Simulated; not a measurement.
# Charge state +2 of Co_Li in LiF (Fm-3m)

Wanted: the geometry of Co_Li at charge +2 in LiF (Fm-3m), and the states that it brings. We take a cell of 54 host atoms with 1 Li taken out and 1 Co put in.

Program: an electronic-structure code. Level of theory: plane-wave PAW DFT, PBEsol; relaxation and single points of a defect supercell at fixed charge in a uniform background. Results are calculated unless marked as measured.

### 1. Set-up

The cell holds 54 atoms: 26 Li, 27 F and 1 Co. Cell: a = 8.499 Å, b = 8.499 Å, c = 8.499 Å, α = 60.0°, β = 60.0°, γ = 60.0°. It derives from LiF (space group Fm-3m). Nearest the centre at fractional (0.667, 0.667, 0.333): Co51 at 0.00 Å, F28 at 2.00 Å, F34 at 2.00 Å, F32 at 2.00 Å, F44 at 2.00 Å, F46 at 2.00 Å, F50 at 2.00 Å, Li13 at 2.83 Å. The cell carries charge +2.

Known beforehand: the electronic dielectric constant, 2.09, and the static one, 9.46, from a response run on this crystal (DFPT, PBEsol) at that run's own cell.

The cell's shortest repeat is 8.5 Å.

### 2. Relaxation, PBEsol

Random displacements of about 0.05 Å break the site symmetry at the start, so that the relaxation can reach a distorted minimum if there is one. Forces are taken at one point at (¼, ¼, ¼). The cell holds 2 electrons fewer than the neutral one, with a uniform background that keeps it neutral on the whole.

The input, qp2.relax/input.yaml:

```yaml
crystal:
  lattice:
    - [0.0, 6.00988155, 6.00988155]
    - [6.00988155, 0.0, 6.00988155]
    - [6.00988155, 6.00988155, 0.0]
  atoms:
    - { symbol: Li, position: [0.0, 0.0, 0.0] }
    - { symbol: F, position: [0.16666667, 0.16666667, 0.16666667] }
    - { symbol: Li, position: [0.0, 0.0, 0.33333333] }
    - { symbol: F, position: [0.16666667, 0.16666667, 0.5] }
    - { symbol: Li, position: [0.0, 0.0, 0.66666667] }
    - { symbol: F, position: [0.16666667, 0.16666667, 0.83333333] }
    - { symbol: Li, position: [0.0, 0.33333333, 0.0] }
    - { symbol: F, position: [0.16666667, 0.5, 0.16666667] }
    - { symbol: Li, position: [0.0, 0.33333333, 0.33333333] }
    - { symbol: F, position: [0.16666667, 0.5, 0.5] }
    - { symbol: Li, position: [0.0, 0.33333333, 0.66666667] }
    - { symbol: F, position: [0.16666667, 0.5, 0.83333333] }
    - { symbol: Li, position: [0.0, 0.66666667, 0.0] }
    - { symbol: F, position: [0.16666667, 0.83333333, 0.16666667] }
    - { symbol: Li, position: [0.0, 0.66666667, 0.33333333] }
    - { symbol: F, position: [0.16666667, 0.83333333, 0.5] }
    - { symbol: Li, position: [0.0, 0.66666667, 0.66666667] }
    - { symbol: F, position: [0.16666667, 0.83333333, 0.83333333] }
    - { symbol: Li, position: [0.33333333, 0.0, 0.0] }
    - { symbol: F, position: [0.5, 0.16666667, 0.16666667] }
    - { symbol: Li, position: [0.33333333, 0.0, 0.33333333] }
    - { symbol: F, position: [0.5, 0.16666667, 0.5] }
    - { symbol: Li, position: [0.33333333, 0.0, 0.66666667] }
    - { symbol: F, position: [0.5, 0.16666667, 0.83333333] }
    - { symbol: Li, position: [0.33333333, 0.33333333, 0.0] }
    - { symbol: F, position: [0.5, 0.5, 0.16666667] }
    - { symbol: Li, position: [0.33333333, 0.33333333, 0.33333333] }
    - { symbol: F, position: [0.5, 0.5, 0.5] }
    - { symbol: Li, position: [0.33333333, 0.33333333, 0.66666667] }
    - { symbol: F, position: [0.5, 0.5, 0.83333333] }
    - { symbol: Li, position: [0.33333333, 0.66666667, 0.0] }
    - { symbol: F, position: [0.5, 0.83333333, 0.16666667] }
    - { symbol: Li, position: [0.33333333, 0.66666667, 0.33333333] }
    - { symbol: F, position: [0.5, 0.83333333, 0.5] }
    - { symbol: Li, position: [0.33333333, 0.66666667, 0.66666667] }
    - { symbol: F, position: [0.5, 0.83333333, 0.83333333] }
    - { symbol: Li, position: [0.66666667, 0.0, 0.0] }
    - { symbol: F, position: [0.83333333, 0.16666667, 0.16666667] }
    - { symbol: Li, position: [0.66666667, 0.0, 0.33333333] }
    - { symbol: F, position: [0.83333333, 0.16666667, 0.5] }
    - { symbol: Li, position: [0.66666667, 0.0, 0.66666667] }
    - { symbol: F, position: [0.83333333, 0.16666667, 0.83333333] }
    - { symbol: Li, position: [0.66666667, 0.33333333, 0.0] }
    - { symbol: F, position: [0.83333333, 0.5, 0.16666667] }
    - { symbol: Li, position: [0.66666667, 0.33333333, 0.33333333] }
    - { symbol: F, position: [0.83333333, 0.5, 0.5] }
    - { symbol: Li, position: [0.66666667, 0.33333333, 0.66666667] }
    - { symbol: F, position: [0.83333333, 0.5, 0.83333333] }
    - { symbol: Li, position: [0.66666667, 0.66666667, 0.0] }
    - { symbol: F, position: [0.83333333, 0.83333333, 0.16666667] }
    - { symbol: Co, position: [0.66666667, 0.66666667, 0.33333333] }
    - { symbol: F, position: [0.83333333, 0.83333333, 0.5] }
    - { symbol: Li, position: [0.66666667, 0.66666667, 0.66666667] }
    - { symbol: F, position: [0.83333333, 0.83333333, 0.83333333] }
  host:
    repeats: [3, 3, 3]
    atoms:
      - { symbol: Li, position: [0.0, 0.0, 0.0] }
      - { symbol: F, position: [0.5, 0.5, 0.5] }
total_charge: 2
basis:
  ecutwfc: 420
  xc_grid: 2
hamiltonian:
  xc: pbesol
  pseudopotentials: { kind: paw, paw: { folder: soft_1 }, xc_functional: pbe }
kpoints:
  mp_grid: { grid: [1, 1, 1], shift: [0.25, 0.25, 0.25] }
scf:
  occupations: { method: fixed }
  max_iter: 80
output:
  forces: true
  charged_corrections:
    epsilon: 2.09
    static_epsilon: 9.46
    defect_position: [0.666667, 0.666667, 0.333333]
relax:
  f_tol: 0.02
  max_steps: 80
  random_displacement: { amplitude: 0.05, seed: 2319 }
checkpoint:
  write: "../qp2.relax.run"
  compress: false
  write_wavefunctions: true
  write_every: 100000
```

Run with:

```
dft run input.yaml --threads 4 --pin off --max-ram 7536MiB --backend cpu --events-out ev --progress --plain --runs-dir out
```

Numbers of over 12 decimals in the logs are rounded to 6 here.

Log:

```text
[... repeated set-up lines and file paths are left out, and long positions are rounded to six places ...]
Engine: dft, aarch64-unknown-linux-gnu
Pseudopotentials: kind: paw
Pseudopotential: Li, paw, valence charge 3, recommended cutoff 420 eV (normal), soft_1/Li.paw
Pseudopotential: F, paw, valence charge 7, recommended cutoff 420 eV (normal), soft_1/F.paw
Pseudopotential: Co, paw, valence charge 17, recommended cutoff 420 eV (normal), soft_1/Co.paw
Functional definition: PBEsol
  exchange = pbesol_x
  correlation = pbesol_c
Crystal: 54 atoms, lattice volume = 434.138 Å³
Basis set: ecut = 420 eV, 8441 PW (Γ), exchange–correlation on 120×120×120 points (8 copies of the dense FFT grid, shifted against one another)
Bands: 195, of which v1, the nominal top of the filled ones, is band 141 counted from 1 (140 counted from 0)
Symmetry: 1 space group operations
k-points: 1
Non-local potential: Li, projectors of the file, l = 0: 3, l = 1: 2, l = 2: 1
Non-local potential: F, projectors of the file, l = 0: 2, l = 1: 2, l = 2: 1
Non-local potential: Co, projectors of the file, l = 0: 3, l = 1: 2, l = 2: 3, l = 3: 1
PAW form: soft (Blöchl's): semilocal exchange-correlation on the pseudo side does not see the compensation charge
PAW frozen core: F, regenerated for the run's functional, and the local potential with it (the file was generated under x = pbe(κ = 0.804, μ = 0.219515), c = pbe(β = 0.066725))
PAW frozen core: Co, regenerated for the run's functional, and the local potential with it (the file was generated under x = pbe(κ = 0.804, μ = 0.219515), c = pbe(β = 0.066725))
PAW one-centre angular grid: Li, 110 points (default); XC on 64 Gauss nodes
PAW one-centre angular grid: F, 110 points (default); XC on 64 Gauss nodes
PAW one-centre angular grid: Co, 590 points (default); XC on 64 Gauss nodes
Initial density: superposition of atomic densities (chi_scale 0.1, normalization cell, long waves kept (reshape's long-wave potential 0.76 eV rms))
Initial wavefunctions: pseudopotential atomic-orbital guess
Functional: x = pbesol(κ = 0.804, μ = 0.123457), c = pbesol(β = 0.046)
SCF iter   1: F=—  HF=-32132.356657 eV  |F-HF|=—  |Δ(HF+E_count)|=         —  Δρ=2.66e-1  dr2=2.92e2  ethr=3.10e-3  ⟨swp⟩=4.0  Hψ=582  notcnv=0  defer=52
preconditioner: auto → Resta (q_TF=auto, 2.539 Å⁻¹)  ε∞=2.8  [insulator: Δε(μ)=0.098 eV  Ē_g=19.572 eV  n_scr=112 (ndim 8)  ℏωp=26.6 eV  f_vac=0.000  ε∞_Penn≈2.8]
SCF iter   2: F=—  HF=-32117.515478 eV  |F-HF|=—  |Δ(HF+E_count)|=    1.48e1  Δρ=3.83e-1  dr2=6.50e2  ethr=3.10e-3  ⟨swp⟩=7.0  Hψ=520  notcnv=0  defer=49  recentre
SCF iter   3: F=—  HF=-32079.374031 eV  |F-HF|=—  |Δ(HF+E_count)|=    3.81e1  Δρ=1.75e-1  dr2=1.54e2  ethr=3.10e-3  ⟨swp⟩=3.0  Hψ=471  notcnv=0  defer=52
SCF iter   4: F=—  HF=-32070.606463 eV  |F-HF|=—  |Δ(HF+E_count)|=    8.77e0  Δρ=5.86e-2  dr2=1.11e1  ethr=3.10e-3  ⟨swp⟩=3.0  Hψ=347  notcnv=0  defer=52
SCF iter   5: F=—  HF=-32068.830316 eV  |F-HF|=—  |Δ(HF+E_count)|=    1.78e0  Δρ=3.35e-2  dr2=2.36e0  ethr=3.10e-3  ⟨swp⟩=2.0  Hψ=288  notcnv=0  defer=52
SCF iter   6: F=—  HF=-32068.937673 eV  |F-HF|=—  |Δ(HF+E_count)|=   1.07e-1  Δρ=1.52e-2  dr2=9.46e-1  ethr=8.37e-4  ⟨swp⟩=3.0  Hψ=347  notcnv=0  defer=52
SCF iter   7: F=—  HF=-32069.312252 eV  |F-HF|=—  |Δ(HF+E_count)|=   3.75e-1  Δρ=2.71e-2  dr2=3.38e0  ethr=3.35e-4  ⟨swp⟩=3.0  Hψ=293  notcnv=0  defer=52  recentre
SCF iter   8: F=—  HF=-32069.153776 eV  |F-HF|=—  |Δ(HF+E_count)|=   1.58e-1  Δρ=1.83e-2  dr2=1.77e0  ethr=3.35e-4  ⟨swp⟩=2.0  Hψ=205  notcnv=0  defer=52
SCF iter   9: F=—  HF=-32069.066754 eV  |F-HF|=—  |Δ(HF+E_count)|=   8.70e-2  Δρ=1.31e-2  dr2=9.68e-1  ethr=3.35e-4  ⟨swp⟩=2.0  Hψ=150  notcnv=0  defer=52
SCF iter  10: F=—  HF=-32069.005965 eV  |F-HF|=—  |Δ(HF+E_count)|=   6.08e-2  Δρ=8.68e-3  dr2=4.06e-1  ethr=3.35e-4  ⟨swp⟩=2.0  Hψ=205  notcnv=0  defer=51
SCF iter  11: F=—  HF=-32068.964619 eV  |F-HF|=—  |Δ(HF+E_count)|=   4.13e-2  Δρ=7.47e-3  dr2=3.03e-1  ethr=1.44e-4  ⟨swp⟩=2.0  Hψ=150  notcnv=0  defer=52
SCF iter  12: F=—  HF=-32068.899949 eV  |F-HF|=—  |Δ(HF+E_count)|=   6.47e-2  Δρ=4.36e-3  dr2=9.18e-2  ethr=1.07e-4  ⟨swp⟩=3.0  Hψ=236  notcnv=0  defer=52
SCF iter  13: F=—  HF=-32068.893616 eV  |F-HF|=—  |Δ(HF+E_count)|=   6.33e-3  Δρ=9.58e-4  dr2=3.61e-3  ethr=3.25e-5  ⟨swp⟩=2.0  Hψ=205  notcnv=0  defer=52
SCF iter  14: F=—  HF=-32068.893825 eV  |F-HF|=—  |Δ(HF+E_count)|=   2.09e-4  Δρ=1.02e-3  dr2=4.66e-3  ethr=1.28e-6  ⟨swp⟩=2.0  Hψ=234  notcnv=0  defer=52
SCF iter  15: F=—  HF=-32068.893508 eV  |F-HF|=—  |Δ(HF+E_count)|=   3.17e-4  Δρ=7.05e-4  dr2=2.33e-3  ethr=1.28e-6  ⟨swp⟩=2.0  Hψ=152  notcnv=0  defer=52
SCF iter  16: F=—  HF=-32068.893339 eV  |F-HF|=—  |Δ(HF+E_count)|=   1.68e-4  Δρ=1.98e-4  dr2=1.85e-4  ethr=8.26e-7  ⟨swp⟩=2.0  Hψ=150  notcnv=0  defer=52
SCF iter  17: F=-32068.893323 eV  HF=-32068.893326 eV  |F-HF|=3.05e-6  |Δ(HF+E_count)|=   1.31e-5  Δρ=4.06e-5  dr2=4.23e-6  ethr=3.55e-9  ⟨swp⟩=3.0  Hψ=547  notcnv=0
SCF 1 converged in 17 iterations: F = -32068.893323 eV  dr2 = 4.23e-6
  greatest PAW one-centre occupation: 1.000 electrons in one spin orbital (limit 2), on the Co atom at site 50 (counted from 0), in its partial waves of l = 1
relax step   1: F+E_penalty+E_count = -32068.89332328 eV  Δ(F+E_penalty+E_count) = +0.000e0 eV  max|allowed force component| = 2.539e0 eV/Å  Δτ_max = 0.0000 Å  (17 SCF iters, dr2 threshold 1.00e-5 eV, accepted)
[... the SCF cycles and remarks between the steps are left out from here to the last step ...]
relax step   2: F+E_penalty+E_count = -32070.55585147 eV  Δ(F+E_penalty+E_count) = -1.663e0 eV  max|allowed force component| = 1.949e0 eV/Å  Δτ_max = 0.0799 Å  (7 SCF iters, dr2 threshold 1.00e-4 eV, accepted)
relax step   3: F+E_penalty+E_count = -32071.48177045 eV  Δ(F+E_penalty+E_count) = -9.259e-1 eV  max|allowed force component| = 7.394e-1 eV/Å  Δτ_max = 0.1243 Å  (7 SCF iters, dr2 threshold 1.00e-4 eV, accepted)
relax step   4: F+E_penalty+E_count = -32071.64412971 eV  Δ(F+E_penalty+E_count) = -1.624e-1 eV  max|allowed force component| = 2.150e-1 eV/Å  Δτ_max = 0.0588 Å  (6 SCF iters, dr2 threshold 7.87e-5 eV, accepted)
relax step   5: F+E_penalty+E_count = -32071.66184844 eV  Δ(F+E_penalty+E_count) = -1.772e-2 eV  max|allowed force component| = 2.486e-2 eV/Å  Δτ_max = 0.0294 Å  (6 SCF iters, dr2 threshold 3.91e-6 eV, accepted)
relax step   6: F+E_penalty+E_count = -32071.66173825 eV  Δ(F+E_penalty+E_count) = +1.102e-4 eV  max|allowed force component| = 2.231e-2 eV/Å  Δτ_max = 0.0063 Å  (6 SCF iters, rejected (line search))
relax step   7: F+E_penalty+E_count = -32071.66185024 eV  Δ(F+E_penalty+E_count) = -1.795e-6 eV  max|allowed force component| = 2.505e-2 eV/Å  Δτ_max = 0.0000 Å  (6 SCF iters, accepted)
relax step   8: F+E_penalty+E_count = -32071.66173010 eV  Δ(F+E_penalty+E_count) = +1.201e-4 eV  max|allowed force component| = 2.262e-2 eV/Å  Δτ_max = 0.0064 Å  (6 SCF iters, rejected (line search))
SCF iter   1: F=—  HF=-32071.661519 eV  |F-HF|=—  |Δ(HF+E_count)|=         —  Δρ=3.92e-4  dr2=1.28e-4  ethr=5.43e-7  ⟨swp⟩=4.0  Hψ=363  notcnv=0  defer=52
SCF iter   2: F=—  HF=-32071.661525 eV  |F-HF|=—  |Δ(HF+E_count)|=   5.36e-6  Δρ=1.80e-4  dr2=2.64e-5  ethr=4.54e-8  ⟨swp⟩=2.0  Hψ=204  notcnv=0  defer=50
SCF iter   3: F=—  HF=-32071.662016 eV  |F-HF|=—  |Δ(HF+E_count)|=   4.91e-4  Δρ=7.01e-5  dr2=7.74e-6  ethr=9.37e-9  ⟨swp⟩=2.0  Hψ=284  notcnv=0  defer=50
SCF iter   4: F=—  HF=-32071.662018 eV  |F-HF|=—  |Δ(HF+E_count)|=   2.15e-6  Δρ=5.82e-5  dr2=1.05e-5  ethr=2.74e-9  ⟨swp⟩=2.0  Hψ=286  notcnv=0  defer=50
SCF iter   5: F=—  HF=-32071.662016 eV  |F-HF|=—  |Δ(HF+E_count)|=   1.58e-6  Δρ=8.63e-6  dr2=1.82e-7  ethr=2.74e-9  ⟨swp⟩=2.0  Hψ=286  notcnv=0  defer=50
SCF iter   6: F=-32071.662016 eV  HF=-32071.662016 eV  |F-HF|=6.25e-9  |Δ(HF+E_count)|=   2.00e-8  Δρ=2.23e-6  dr2=1.32e-8  ethr=3.55e-11  ⟨swp⟩=4.0  Hψ=483  notcnv=0
SCF 9 converged in 6 iterations: F = -32071.662016 eV  dr2 = 1.32e-8
relax step   9: F+E_penalty+E_count = -32071.66201610 eV  Δ(F+E_penalty+E_count) = -1.659e-4 eV  max|allowed force component| = 2.894e-3 eV/Å  Δτ_max = 0.0023 Å  (6 SCF iters, accepted)
NSCF: frozen V_eff on 1 k-points
the band table was solved once a step of the walk had ended and its energy, with any forces and stress, was formed, with the checks that follow a solve (941 applications of the Hamiltonian). They found nothing against the state; [...]
SCF converged after 6 iterations
Free energy (F): -32071.662016 eV
Harris-Foulkes:  -32071.662016 eV  (|F-HF|=6.25e-9)
Internal energy: -32071.662016 eV  (E = F + TS)
E sigma→0 (E₀):  -32071.662016 eV
Fermi energy:    3.029454 eV
--- Per-component energies (eV) ---
  E_band       = -3483.447326
  E_kinetic    = 6072.795046
  E_local      = -22477.151680  (includes V_loc(G=0)·N_el)
  E_nonlocal   = 2289.975527
  E_hartree    = 8323.032859
  E_xc         = -2382.238073
  E_vxc        = -3077.149089  (∫ρ·V_xc dr)
  E_paw        = -7473.333420  (= ΣΔE_a)
  E_vpaw       = -2938.015201  (= ΣTr[D̂ρ^β])
  E_aug_tail   = 0.025744  (compensation charges beyond the density's cutoff)
  E_ewald      = -16426.102390
  E_core_change = 1.334371  (= ΣΔE_core)
  E_smearing   = -0.000000  (= −TS)
  E_closure    = -0.000000  (closes the sum)
  E_deformation_potential = 32.237525  (in the stress; not in F)
  Σ components = -32071.662016   (vs F -32071.662016, Δ=0.00e0)
--- Forces (eV/Å), atoms counted from 1 ---
  atom   1  Li    -0.00042639     0.00041352    -0.00132201
  atom   2  F     -0.00207758    -0.00185094    -0.00013150
  [... 25 atoms left out ...]
  atom  28  F      0.00006572    -0.00045457    -0.00137874
  [... 3 atoms left out ...]
  atom  32  F     -0.00044994    -0.00040291    -0.00033617
  [... 1 atom left out ...]
  atom  34  F      0.00056625     0.00039239    -0.00004965
  atom  35  Li    -0.00015736    -0.00029014     0.00066325
  [... 8 atoms left out ...]
  atom  44  F     -0.00019708    -0.00078593    -0.00046847
  [... 1 atom left out ...]
  atom  46  F      0.00050878     0.00065692     0.00027282
  atom  47  Li     0.00004373    -0.00009040     0.00087845
  [... 2 atoms left out ...]
  atom  50  F      0.00034947     0.00042553    -0.00031482
  atom  51  Co     0.00042621    -0.00046844     0.00071740
  [... 1 atom left out ...]
  atom  53  Li     0.00019371     0.00042587     0.00076897
  [... 1 atom left out ...]
  max |Σ_I F_I| component: 4.46e-5 eV/Å
--- Charged-cell corrections in eV (Makov–Payne, q = +2.000 e, ε = 9.460) ---
  F (periodic)     = -32071.662016  (uncorrected; the corrections below are reported, never added to it)
  E_corr1          = +1.161237  (monopole, q²α_M/2εL)
  F Makov-Payne    = -32070.500779  (F + E_corr1; no measured alignment; for a localised charge, not one spread in a band: unchecked)
  no potential alignment in this run, which stands beside a crystal: run the host's input off dft write-host-input, and read the two finished runs by dft place-levels (neither reads a slab, a wire or a sheet, whose cell leaves a vacuum)
--- Band table (eV) ---
  k-point 0: bands = ["-91.5963", "-55.0252", "-55.0251", "-55.0133", [... 187 left out ...] "18.6519", "18.6521", "18.8826", "18.9777"]
--- Relaxed structure (9 steps of the walk, 7 accepted, 0 SCFs on fresh bases) ---
  F+E_penalty+E_count = -32071.66201610 eV   max|allowed force component| = 2.894e-3 eV/Å
  atoms:
    - { symbol: Li, position: [0.006318, 0.007171, -0.006854] }
    - { symbol: F, position: [0.166528, 0.167325, 0.164644] }
    [... 25 atoms left out ...]
    - { symbol: F, position: [0.513118, 0.513880, 0.486754] }
    [... 3 atoms left out ...]
    - { symbol: F, position: [0.513091, 0.821175, 0.179484] }
    [... 1 atom left out ...]
    - { symbol: F, position: [0.512671, 0.820751, 0.486322] }
    - { symbol: Li, position: [0.320169, 0.667270, 0.679304] }
    [... 8 atoms left out ...]
    - { symbol: F, position: [0.820405, 0.513865, 0.179485] }
    [... 1 atom left out ...]
    - { symbol: F, position: [0.819957, 0.513447, 0.486335] }
    - { symbol: Li, position: [0.666470, 0.320959, 0.679287] }
    [... 2 atoms left out ...]
    - { symbol: F, position: [0.819958, 0.820759, 0.179039] }
    - { symbol: Co, position: [0.666535, 0.667310, 0.332903] }
    [... 1 atom left out ...]
    - { symbol: Li, position: [0.666458, 0.667282, 0.679351] }
    [... 1 atom left out ...]
```

The job ended after 44 s (4 threads of Arm Neoverse V1, shared host; peak memory 0.87 GiB).

The steps of the relaxation:

```
step  energy less that of the first step (eV)  largest force component (eV/Å)
   1                                   0.0000                          2.5389
   2                                  -1.6625                          1.9486
   3                                  -2.5884                          0.7394
   4                                  -2.7508                          0.2150
   5                                  -2.7685                          0.0249
   6                                  -2.7684                          0.0223
   7                                  -2.7685                          0.0251
   8                                  -2.7684                          0.0226
   9                                  -2.7687                          0.0029
```

Relaxation steps 6, 8 were tried and not accepted.

The atoms that moved most (Å, from the sites as typed, ahead of the random displacement, the mean shift of all atoms taken out):

```csv
atom,dx,dy,dz,length
F28,0.002,0.003,0.159,0.159
F34,-0.159,-0.003,-0.002,0.159
F46,-0.003,-0.159,-0.002,0.159
F32,0.003,0.159,0.003,0.159
F44,0.159,0.003,0.003,0.159
F50,-0.003,-0.003,-0.159,0.159
Li39,0.079,-0.001,0.079,0.111
Li49,-0.079,-0.079,0.001,0.111
```

The largest force component ends at 0.0029 eV/Å, within the tolerance of 0.02 eV/Å. The energy fell by 2.77 eV, counted from the randomly displaced start.

Neighbours of Co51 at the end:

| atom | distance (Å) |
| --- | --- |
| F28 | 1.844 |
| F46 | 1.844 |
| F34 | 1.844 |
| F32 | 1.844 |
| F44 | 1.844 |
| F50 | 1.844 |
| Li9 | 2.943 |
| Li13 | 2.944 |
| Li21 | 2.944 |
| Li37 | 2.944 |
| Li47 | 2.944 |
| Li15 | 2.944 |
| Li35 | 2.944 |
| Li33 | 2.944 |
| Li53 | 2.944 |
| Li49 | 2.944 |

(Continued in part 2 of 2.)

[Logs are printed without paths, hosts, clocks, repeated set-up lines and the standing remarks that a program may print on its own settings, such as how far it seeks lower states.]

[Hosts, paths, dates, database ids (printed as entryN), source tags and the programs' standing remarks are cut or masked in the printed files.]

[A defect's name tells the site on which it was built; relaxed atoms can leave that site.]

[For some hosts the program warned that the k-mesh of the response run may be too coarse for force constants and the static dielectric constant; such warnings are not shown here.]
